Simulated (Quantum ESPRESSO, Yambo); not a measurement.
A series of runs on InF3 (R-3c).

```xyz
8
Lattice="2.6021 1.5023 4.9075 -2.6021 1.5023 4.9075 0.0000 -3.0047 4.9075" Properties=species:S:1:pos:R:3 pbc="T T T"
In    0.0000    0.0000    7.3613
In    0.0000    0.0000    0.0000
F    -0.9219    1.4079    6.1344
F     1.6802    0.0945    6.1344
F     0.7583    1.5023    8.5881
F    -1.6802   -0.0945    8.5881
F     0.9219   -1.4079    8.5881
F    -0.7583   -1.5023    6.1344
```

The cell and positions are those that the Materials Project relaxed with its own functionals (PBE, PBE+U or r2SCAN), kept fixed.

G0W0 on LDA (4×4×4 mesh, Godby-Needs plasmon pole) with the screening cutoff raised and the other setting held. Program: Yambo 5.3.0.

| run | 1000 × cutoff^(−3/2) (eV^(−3/2)) | G0W0 gap (eV) |
| --- | --- | --- |
| 98 bands, screening to 149.7 eV | 0.546 | 7.972 |
| 98 bands, screening to 61.2 eV | 2.089 | 8.157 |
| 98 bands, screening to 40.8 eV | 3.837 | 8.381 |

Fit the values against 1000 × cutoff^(−3/2) by a straight line and predict the withheld run, 98 bands, screening to 122.5 eV (1000 × cutoff^(−3/2) = 0.7376). How good is the prediction?

Least squares: the means are x = 2.157 and y = 8.170 eV; Σ(x − x̄)(y − ȳ) = 0.6739 and Σ(x − x̄)² = 5.423, so the slope is 0.1243.

G0W0: 7.902 +0.1243 x eV, with an r.m.s. residual of 0.003 eV. It predicts 7.994 eV; the run gave 7.975 eV, a miss of −0.019 eV, 5 % of the range of the series. The prediction is good.

With all rows in place the slope between neighbours lies between +0.01604 and +0.135, so the series is no line and its intercept is not to be trusted; the two rows nearest to it give 7.963 eV.

Bands and cutoff are coupled, so one setting never gives the basis limit.

Limits: not at the basis limit; no spin-orbit coupling.

Wall times in the study that this comes from, which may hold more runs than are used here (LDA, InF3, 8 atoms, cutoff 80 Ry), on shared hosts:

| program | run | k-mesh | bands | hardware | wall time |
| --- | --- | --- | --- | --- | --- |
| Quantum ESPRESSO's pw.x | SCF | 6×6×6 | – | 8 MPI ranks of Arm Neoverse V2 | 37 s |
| Quantum ESPRESSO's pw.x | states at fixed density | 4×4×4 | 265 | 8 MPI ranks of Arm Neoverse V2 | 52 s |

Each time is that of one step. Some steps read the files of earlier runs, which need not all be listed here.

[Paths, hosts, dates, memory and timing lines, banners, echoed tables and standing remarks are left out of the program output.]

[Logs are printed without paths, hosts, clocks, repeated set-up lines and the standing remarks that a program may print on its own settings, such as how far it seeks lower states.]

[Runs of the session that timed out or met a known fault of the program may be left out.]

[Hosts, paths, dates, database ids (printed as entryN), source tags and the programs' standing remarks are cut or masked in the printed files.]

[This study's Quantum ESPRESSO runs used version 7.5.]
